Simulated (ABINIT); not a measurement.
# RbHO (P2_1/m): a self-consistent loop beyond G0W0, cycle by cycle, part 2 of 3

Aim: iterate the self-energy on RbHO (P2_1/m) and follow the gap from cycle to cycle.

ABINIT 10.8.3; LDA and many-body steps on it, plane waves. Known limits of the many-body steps: not at the basis limit; no spin-orbit coupling; coarse k mesh.

So far. Step 5 (evGW0, cycle 1): Against G0W0 in ABINIT (2×2×2 mesh, 82 bands, screening to 106.1 eV, Godby-Needs plasmon pole), the gap moves by +0.468 eV. This first cycle still uses the starting levels; it takes the full correction, at all points of the mesh, and its linearised value is 5.492 eV. Step 6 (evGW0, cycle 2): Against the cycle before, the gap moves by −0.110 eV.

## (7) evGW0, cycle 3

Level of this step: evGW0 on LDA, plane waves, norm-conserving pseudopotentials (ABINIT).

run.abi

```
acell 3*1.0 Angstrom
rprim 
  4.172359117500 0.000000000000 0.000000000000
  0.000000000000 4.156202050000 0.000000000000
  -1.455681873500 0.000000000000 5.771725941300
ntypat 3
znucl 37 1 8
natom 6
typat 1 1 2 2 3 3
xred 
  0.173336760000 0.250000000000 0.288281310000
  0.826663240000 0.750000000000 0.711718690000
  0.477848900000 0.250000000000 0.922349690000
  0.522151100000 0.750000000000 0.077650310000
  0.329041530000 0.250000000000 0.769892590000
  0.670958470000 0.750000000000 0.230107410000
pp_dirpath "pseudos"
pseudos "Rb.upf, H.upf, O.upf"
ecut 36
ngkpt 2 2 2
nshiftk 1
shiftk 0 0 0
kptopt 1
chksymbreak 0
istwfk *1
occopt 1
irdwfk 1
optdriver 4
nband 82
gwcalctyp 10
ecutsigx 36
symsigma 1
nkptgw 8
kptgw 
  0.0000000000 0.0000000000 0.0000000000
  0.5000000000 0.0000000000 0.0000000000
  0.0000000000 0.5000000000 0.0000000000
  0.5000000000 0.5000000000 0.0000000000
  0.0000000000 0.0000000000 0.5000000000
  0.5000000000 0.0000000000 0.5000000000
  0.0000000000 0.5000000000 0.5000000000
  0.5000000000 0.5000000000 0.5000000000
bdgw 
  5 22
  5 22
  5 22
  5 22
  5 22
  5 22
  5 22
  5 22
ecuteps 3.9
irdscr 1
ppmodel 1
irdqps 1
indata_prefix "in"
outdata_prefix "out"
tmpdata_prefix "tmp"
```

The run is started by

```console
$ OMP_NUM_THREADS=1 mpirun -n 4 abinit run.abi > log
```

Output:

```text
.Version 10.8.3 of ABINIT. v10.8.2 released Aug 2026.

 Symmetries : space group P2_1/m (# 11); Bravais mP (primitive monocl.)
[... echo of the input left out ...]
== DATASET  1 ==================================================================
-   mpi_nproc: 4, omp_nthreads: 1 (-1 if OMP is not activated)

--- !DatasetInfo
iteration_state: {dtset: 1, }
dimensions: {natom: 6, nkpt: 8, mband: 82, nsppol: 1, nspinor: 1, nspden: 1, mpw: 7000, }
cutoff_energies: {ecut:  36.0, pawecutdg:  -1.0, }
[...]
.  kptgw no:  3; Maximum DeltaE = (   0.008  -0.000) for band index: 17
[...]
.  kptgw no:  7; Maximum DeltaE = (   0.013  -0.000) for band index: 17
.  kptgw no:  8; Maximum DeltaE = (   0.007  -0.000) for band index: 17

== END DATASET(S) ==============================================================
================================================================================

 -outvars: echo values of variables after computation  --------
           etotal      0.0000000000E+00
            nband          82
             nkpt           8
          spgroup          11
 [... the other variables as echoed above ...]

 Calculation completed.
```

Wall time 88 s (4 MPI ranks of Arm Neoverse V1, shared host); peak memory 1.8 GiB.

Numbers from this step:

- quasiparticle gap on the mesh: 5.849 eV
- gap of the density functional on the mesh: 3.002 eV
- k of the valence top: 0, 0, 0.5
- k of the conduction bottom: 0, 0, 0
- least direct quasiparticle gap on the computed points: 5.919 eV

Against the cycle before, the gap moves by −0.001 eV.

## (8) Screening, 2×2×2 mesh, 82 bands, screening to 106.1 eV

This step: RPA screening on LDA, plane waves, norm-conserving pseudopotentials.

run.abi

```
acell 3*1.0 Angstrom
rprim 
  4.172359117500 0.000000000000 0.000000000000
  0.000000000000 4.156202050000 0.000000000000
  -1.455681873500 0.000000000000 5.771725941300
ntypat 3
znucl 37 1 8
natom 6
typat 1 1 2 2 3 3
xred 
  0.173336760000 0.250000000000 0.288281310000
  0.826663240000 0.750000000000 0.711718690000
  0.477848900000 0.250000000000 0.922349690000
  0.522151100000 0.750000000000 0.077650310000
  0.329041530000 0.250000000000 0.769892590000
  0.670958470000 0.750000000000 0.230107410000
pp_dirpath "pseudos"
pseudos "Rb.upf, H.upf, O.upf"
ecut 36
ngkpt 2 2 2
nshiftk 1
shiftk 0 0 0
kptopt 1
chksymbreak 0
istwfk *1
occopt 1
irdwfk 1
optdriver 3
nband 82
ecuteps 3.9
inclvkb 2
awtr 1
symchi 1
gwcalctyp 10
mbpt_sciss 3.213 eV
nqptdm 1
qptdm 
  0 0 0
indata_prefix "in"
outdata_prefix "out"
tmpdata_prefix "tmp"
```

Output:

```text
.Version 10.8.3 of ABINIT. v10.8.2 released Aug 2026.

 Symmetries : space group P2_1/m (# 11); Bravais mP (primitive monocl.)
[... echo of the input left out ...]
== DATASET  1 ==================================================================
-   mpi_nproc: 4, omp_nthreads: 1 (-1 if OMP is not activated)

--- !DatasetInfo
iteration_state: {dtset: 1, }
dimensions: {natom: 6, nkpt: 8, mband: 82, nsppol: 1, nspinor: 1, nspden: 1, mpw: 7000, }
cutoff_energies: {ecut:  36.0, pawecutdg:  -1.0, }
electrons: {nelect:   3.20000000E+01, charge:   0.00000000E+00, occopt:   1.00000000E+00, tsmear:   1.00000000E-02, }

 SCREENING: Calculation of the susceptibility and dielectric matrices

 Based on a program developped by R.W. Godby, V. Olevano, G. Onida, and L. Reining.
 Incorporated in ABINIT by V. Olevano, G.-M. Rignanese, and M. Torrent.
.Using double precision arithmetic ; gwpc =  8

[... cell and pseudopotentials left out ...]
--------------------------------------------------------------------------------

 ==== K-mesh for the wavefunctions ====
 Number of points in the irreducible wedge :     8
[... list of points left out ...]
 Together with  4 symmetry operations and time-reversal symmetry
 yields     8 points in the full Brillouin Zone.

 ==== Q-mesh for the screening function ====
 Number of points in the irreducible wedge :     8
[... list of points left out ...]
 Together with  4 symmetry operations and time-reversal symmetry
 yields     8 points in the full Brillouin Zone.

 setmesh: FFT mesh size selected  =    27x   30x   40
          total number of points  =        32400

 vcoul_init : cutoff-mode = AUXILIARY_FUNCTION
 q-points for optical limit:   1
     1)      0.000010    0.000020    0.000030

 Dielectric matrix will be calculated only for some
 selected q points provided by the user through the input variables
 nqptdm and qptdm

- screening: taking advantage of time-reversal symmetry
- Maximum band index for partially occupied states nbvw = 16
- Remaining bands to be divided among processors   nbcw = 66
- Number of bands treated by each node ~16

 rdqps: reading QP wavefunctions of the previous step
        looking for file in_QPS
 file not found, 1st iteration initialized with KS eigenelements

 screening : performing a first self-consistency
 update of the energies in W by a scissor operator
 applying a scissor operator of [eV] :   3.213

 Number of electrons calculated from density =   32.0000; Expected =   32.0000
 average of density, n =  0.047377
 r_s =    1.7144
 omega_plasma =   20.9962 [eV]

 calculating chi0 at frequencies [eV] :
  1    0.000000E+00    0.000000E+00
  2    0.000000E+00    2.099618E+01

--------------------------------------------------------------------------------
  q-point number  1        q = ( 0.000000, 0.000000, 0.000000) [r.l.u.]
--------------------------------------------------------------------------------
[... chi0 elements left out ...]
 For q-point:  0.000010 0.000020 0.000030
  dielectric constant =   2.1642
  dielectric constant without local fields =   2.4007

  Average fulfillment of the sum rule on Im[epsilon] for q-point    1 :     64.26  [%]
[... wings left out ...]
== END DATASET(S) ==============================================================
================================================================================

 -outvars: echo values of variables after computation  --------
           etotal      0.0000000000E+00
            nband          82
             nkpt           8
          spgroup          11
 [... the other variables as echoed above ...]

 Calculation completed.
```

Run time: 13 s. Hardware: 4 MPI ranks; peak memory 1 GiB; 53 s of CPU time.

This step gave:

```
ε∞ with local fields, on this mesh, along the program's q direction : 2.164
the same without local fields                                       : 2.401
plasma frequency                                                    : 21.00 eV
plane waves in the screening matrix                                 : 255
```

This screening uses the functional's bands under a rigid shift, the mean opening of the cycle before.

## (9) Screening, 2×2×2 mesh, 82 bands, screening to 106.1 eV

This step: RPA screening on LDA from quasiparticle energies, plane waves, norm-conserving pseudopotentials.

Changes to run.abi since step 8:

```diff
@@ -33,7 +33,13 @@
 symchi 1
+irdqps 1
 gwcalctyp 10
-mbpt_sciss 3.213 eV
-nqptdm 1
+nqptdm 7
 qptdm 
-  0 0 0
+  0.5000000000 0.0000000000 0.0000000000
+  0.0000000000 0.5000000000 0.0000000000
+  0.5000000000 0.5000000000 0.0000000000
+  0.0000000000 0.0000000000 0.5000000000
+  0.5000000000 0.0000000000 0.5000000000
+  0.0000000000 0.5000000000 0.5000000000
+  0.5000000000 0.5000000000 0.5000000000
 indata_prefix "in"
```

mrgscr.stdin

```
2
merged
q0_SCR
out_SCR
1
```

The run is started by

```console
$ OMP_NUM_THREADS=1 mpirun -n 4 abinit run.abi > log; mrgscr < mrgscr.stdin
```

Output:

```text
.Version 10.8.3 of ABINIT. v10.8.2 released Aug 2026.

 Symmetries : space group P2_1/m (# 11); Bravais mP (primitive monocl.)
[... echo of the input left out ...]
== DATASET  1 ==================================================================
-   mpi_nproc: 4, omp_nthreads: 1 (-1 if OMP is not activated)

--- !DatasetInfo
iteration_state: {dtset: 1, }
dimensions: {natom: 6, nkpt: 8, mband: 82, nsppol: 1, nspinor: 1, nspden: 1, mpw: 7000, }
cutoff_energies: {ecut:  36.0, pawecutdg:  -1.0, }
[...]
q-point number  1        q = ( 0.500000, 0.000000, 0.000000) [r.l.u.]
--------------------------------------------------------------------------------
[... chi0 elements left out ...]
  Average fulfillment of the sum rule on Im[epsilon] for q-point    2 :     70.25  [%]

--------------------------------------------------------------------------------
  q-point number  2        q = ( 0.000000, 0.500000, 0.000000) [r.l.u.]
--------------------------------------------------------------------------------
[... chi0 elements left out ...]
  Average fulfillment of the sum rule on Im[epsilon] for q-point    3 :     70.03  [%]

 [... 5 further q-points ...]
```

Wall time 11 s (4 MPI ranks); peak memory 0.89 GiB; 43 s of CPU time.

Numbers from this step:

```
plasma frequency                    : 21.00 eV
plane waves in the screening matrix : 255
```

This screening reads the quasiparticle levels of the cycle before.

## (10) evGW, cycle 1

This step: evGW on LDA, plane waves, norm-conserving pseudopotentials.

Changes to run.abi since step 9:

```diff
@@ -27,12 +27,10 @@
 irdwfk 1
-optdriver 3
+optdriver 4
 nband 82
-ecuteps 3.9
-inclvkb 2
-awtr 1
-symchi 1
-irdqps 1
 gwcalctyp 10
-nqptdm 7
-qptdm 
+ecutsigx 36
+symsigma 1
+nkptgw 8
+kptgw 
+  0.0000000000 0.0000000000 0.0000000000
   0.5000000000 0.0000000000 0.0000000000
@@ -44,2 +42,15 @@
   0.5000000000 0.5000000000 0.5000000000
+bdgw 
+  5 22
+  5 22
+  5 22
+  5 22
+  5 22
+  5 22
+  5 22
+  5 22
+ecuteps 3.9
+irdscr 1
+ppmodel 1
+irdqps 1
 indata_prefix "in"
```

The run is started by

```console
$ OMP_NUM_THREADS=1 mpirun -n 4 abinit run.abi > log
```

Output:

```text
.Version 10.8.3 of ABINIT. v10.8.2 released Aug 2026.

 Symmetries : space group P2_1/m (# 11); Bravais mP (primitive monocl.)
[... echo of the input left out ...]
== DATASET  1 ==================================================================
-   mpi_nproc: 4, omp_nthreads: 1 (-1 if OMP is not activated)

--- !DatasetInfo
iteration_state: {dtset: 1, }
dimensions: {natom: 6, nkpt: 8, mband: 82, nsppol: 1, nspinor: 1, nspden: 1, mpw: 7000, }
cutoff_energies: {ecut:  36.0, pawecutdg:  -1.0, }
[...]
.  kptgw no:  3; Maximum DeltaE = (  -0.278  -0.000) for band index:  7
[...]
.  kptgw no:  7; Maximum DeltaE = (  -0.276  -0.001) for band index:  7
.  kptgw no:  8; Maximum DeltaE = (  -0.285   0.000) for band index:  7

== END DATASET(S) ==============================================================
================================================================================

 -outvars: echo values of variables after computation  --------
           etotal      0.0000000000E+00
            nband          82
             nkpt           8
          spgroup          11
 [... the other variables as echoed above ...]

 Calculation completed.
```

Wall time 88 s (4 MPI ranks); peak memory 1.8 GiB; 5.8 min of CPU time.

Numbers from this step:

- quasiparticle gap on the mesh: 6.504 eV
- gap of the density functional on the mesh: 3.002 eV
- k of the valence top: 0, 0, 0.5
- k of the conduction bottom: 0, 0, 0
- least direct quasiparticle gap on the computed points: 6.577 eV

Against G0W0 in ABINIT (2×2×2 mesh, 82 bands, screening to 106.1 eV, Godby-Needs plasmon pole), the gap moves by +1.012 eV.

## (11) Screening, 2×2×2 mesh, 82 bands, screening to 106.1 eV

This step: RPA screening on LDA, plane waves, norm-conserving pseudopotentials.

run.abi

```
acell 3*1.0 Angstrom
rprim 
  4.172359117500 0.000000000000 0.000000000000
  0.000000000000 4.156202050000 0.000000000000
  -1.455681873500 0.000000000000 5.771725941300
ntypat 3
znucl 37 1 8
natom 6
typat 1 1 2 2 3 3
xred 
  0.173336760000 0.250000000000 0.288281310000
  0.826663240000 0.750000000000 0.711718690000
  0.477848900000 0.250000000000 0.922349690000
  0.522151100000 0.750000000000 0.077650310000
  0.329041530000 0.250000000000 0.769892590000
  0.670958470000 0.750000000000 0.230107410000
pp_dirpath "pseudos"
pseudos "Rb.upf, H.upf, O.upf"
ecut 36
ngkpt 2 2 2
nshiftk 1
shiftk 0 0 0
kptopt 1
chksymbreak 0
istwfk *1
occopt 1
irdwfk 1
optdriver 3
nband 82
ecuteps 3.9
inclvkb 2
awtr 1
symchi 1
gwcalctyp 10
mbpt_sciss 3.893 eV
nqptdm 1
qptdm 
  0 0 0
indata_prefix "in"
outdata_prefix "out"
tmpdata_prefix "tmp"
```

Output:

```text
.Version 10.8.3 of ABINIT. v10.8.2 released Aug 2026.

 Symmetries : space group P2_1/m (# 11); Bravais mP (primitive monocl.)
[... echo of the input left out ...]
== DATASET  1 ==================================================================
-   mpi_nproc: 4, omp_nthreads: 1 (-1 if OMP is not activated)

--- !DatasetInfo
iteration_state: {dtset: 1, }
dimensions: {natom: 6, nkpt: 8, mband: 82, nsppol: 1, nspinor: 1, nspden: 1, mpw: 7000, }
cutoff_energies: {ecut:  36.0, pawecutdg:  -1.0, }
[...]
[... chi0 elements left out ...]
 For q-point:  0.000010 0.000020 0.000030
  dielectric constant =   2.1128
  dielectric constant without local fields =   2.3354

  Average fulfillment of the sum rule on Im[epsilon] for q-point    1 :     65.88  [%]
[... wings left out ...]
== END DATASET(S) ==============================================================
================================================================================

 -outvars: echo values of variables after computation  --------
           etotal      0.0000000000E+00
            nband          82
             nkpt           8
          spgroup          11
 [... the other variables as echoed above ...]

 Calculation completed.
```

Wall time 13 s (4 MPI ranks); peak memory 1 GiB; 53 s of CPU time.

This step gave:

```yaml
eps_infinity_with_local_fields_on_this_mesh_along_the_program_s_q_direction: 2.113
the_same_without_local_fields: 2.335
plasma_frequency: 21.00 eV
plane_waves_in_the_screening_matrix: 255
```

This screening uses the functional's bands under a rigid shift, the mean opening of the cycle before.

## (12) Screening, 2×2×2 mesh, 82 bands, screening to 106.1 eV

This step: RPA screening on LDA from quasiparticle energies, plane waves, norm-conserving pseudopotentials.

Changes to run.abi since step 11:

```diff
@@ -33,7 +33,13 @@
 symchi 1
+irdqps 1
 gwcalctyp 10
-mbpt_sciss 3.893 eV
-nqptdm 1
+nqptdm 7
 qptdm 
-  0 0 0
+  0.5000000000 0.0000000000 0.0000000000
+  0.0000000000 0.5000000000 0.0000000000
+  0.5000000000 0.5000000000 0.0000000000
+  0.0000000000 0.0000000000 0.5000000000
+  0.5000000000 0.0000000000 0.5000000000
+  0.0000000000 0.5000000000 0.5000000000
+  0.5000000000 0.5000000000 0.5000000000
 indata_prefix "in"
```

mrgscr.stdin is that of step 9.

The run is started by

```console
$ OMP_NUM_THREADS=1 mpirun -n 4 abinit run.abi > log; mrgscr < mrgscr.stdin
```

Output:

```text
.Version 10.8.3 of ABINIT. v10.8.2 released Aug 2026.

 Symmetries : space group P2_1/m (# 11); Bravais mP (primitive monocl.)
[... echo of the input left out ...]
== DATASET  1 ==================================================================
-   mpi_nproc: 4, omp_nthreads: 1 (-1 if OMP is not activated)

--- !DatasetInfo
iteration_state: {dtset: 1, }
dimensions: {natom: 6, nkpt: 8, mband: 82, nsppol: 1, nspinor: 1, nspden: 1, mpw: 7000, }
cutoff_energies: {ecut:  36.0, pawecutdg:  -1.0, }
[...]
q-point number  1        q = ( 0.500000, 0.000000, 0.000000) [r.l.u.]
--------------------------------------------------------------------------------
[... chi0 elements left out ...]
  Average fulfillment of the sum rule on Im[epsilon] for q-point    2 :     71.45  [%]

--------------------------------------------------------------------------------
  q-point number  2        q = ( 0.000000, 0.500000, 0.000000) [r.l.u.]
--------------------------------------------------------------------------------
[... chi0 elements left out ...]
  Average fulfillment of the sum rule on Im[epsilon] for q-point    3 :     71.23  [%]

 [... 5 further q-points ...]
```

Elapsed: 11 s, on 4 MPI ranks; peak memory 0.89 GiB; 44 s of CPU time.

Numbers from this step:

| Quantity | Value |
| --- | --- |
| plasma frequency | 21.00 eV |
| plane waves in the screening matrix | 255 |

This screening reads the quasiparticle levels of the cycle before.

## (13) evGW, cycle 2

This step: evGW on LDA, plane waves, norm-conserving pseudopotentials.

Changes to run.abi since step 12:

```diff
@@ -27,12 +27,10 @@
 irdwfk 1
-optdriver 3
+optdriver 4
 nband 82
-ecuteps 3.9
-inclvkb 2
-awtr 1
-symchi 1
-irdqps 1
 gwcalctyp 10
-nqptdm 7
-qptdm 
+ecutsigx 36
+symsigma 1
+nkptgw 8
+kptgw 
+  0.0000000000 0.0000000000 0.0000000000
   0.5000000000 0.0000000000 0.0000000000
@@ -44,2 +42,15 @@
   0.5000000000 0.5000000000 0.5000000000
+bdgw 
+  5 22
+  5 22
+  5 22
+  5 22
+  5 22
+  5 22
+  5 22
+  5 22
+ecuteps 3.9
+irdscr 1
+ppmodel 1
+irdqps 1
 indata_prefix "in"
```

The run is started by

```console
$ OMP_NUM_THREADS=1 mpirun -n 4 abinit run.abi > log
```

Output:

```text
.Version 10.8.3 of ABINIT. v10.8.2 released Aug 2026.

 Symmetries : space group P2_1/m (# 11); Bravais mP (primitive monocl.)
[... echo of the input left out ...]
== DATASET  1 ==================================================================
-   mpi_nproc: 4, omp_nthreads: 1 (-1 if OMP is not activated)

--- !DatasetInfo
iteration_state: {dtset: 1, }
dimensions: {natom: 6, nkpt: 8, mband: 82, nsppol: 1, nspinor: 1, nspden: 1, mpw: 7000, }
cutoff_energies: {ecut:  36.0, pawecutdg:  -1.0, }
[...]
.  kptgw no:  3; Maximum DeltaE = (  -0.046   0.000) for band index: 11
[...]
.  kptgw no:  7; Maximum DeltaE = (  -0.044   0.001) for band index: 12
.  kptgw no:  8; Maximum DeltaE = (  -0.037   0.000) for band index:  8

== END DATASET(S) ==============================================================
================================================================================

 -outvars: echo values of variables after computation  --------
           etotal      0.0000000000E+00
            nband          82
             nkpt           8
          spgroup          11
 [... the other variables as echoed above ...]

 Calculation completed.
```

It took 89 s on 4 MPI ranks; peak memory 1.8 GiB.

This step gave:

| Quantity | Value |
| --- | --- |
| quasiparticle gap on the mesh | 6.591 eV |
| gap of the density functional on the mesh | 3.002 eV |
| k of the valence top | 0, 0, 0.5 |
| k of the conduction bottom | 0, 0, 0 |
| least direct quasiparticle gap on the computed points | 6.665 eV |

Against the cycle before, the gap moves by +0.087 eV.

[end of part 2 of 3]

[Paths, hosts, dates, memory and timing lines, banners, echoed tables and standing remarks are left out of the program output.]

[Logs are printed without paths, hosts, clocks, repeated set-up lines and the standing remarks that a program may print on its own settings, such as how far it seeks lower states.]

[Runs of the session that timed out or met a known fault of the program may be left out.]

[Hosts, paths, dates, database ids (printed as entryN), source tags and the programs' standing remarks are cut or masked in the printed files.]

[G0W0 gaps are taken among the corrected bands and points alone; a level outside them can change the order at an edge.]

[Where the unnamed code stands beside ABINIT at settings called matched, ABINIT's density can come from a denser mesh and the files from another edition; pairs whose starting gaps differed by over 0.03 eV were left out, so agreement reads better than it is.]
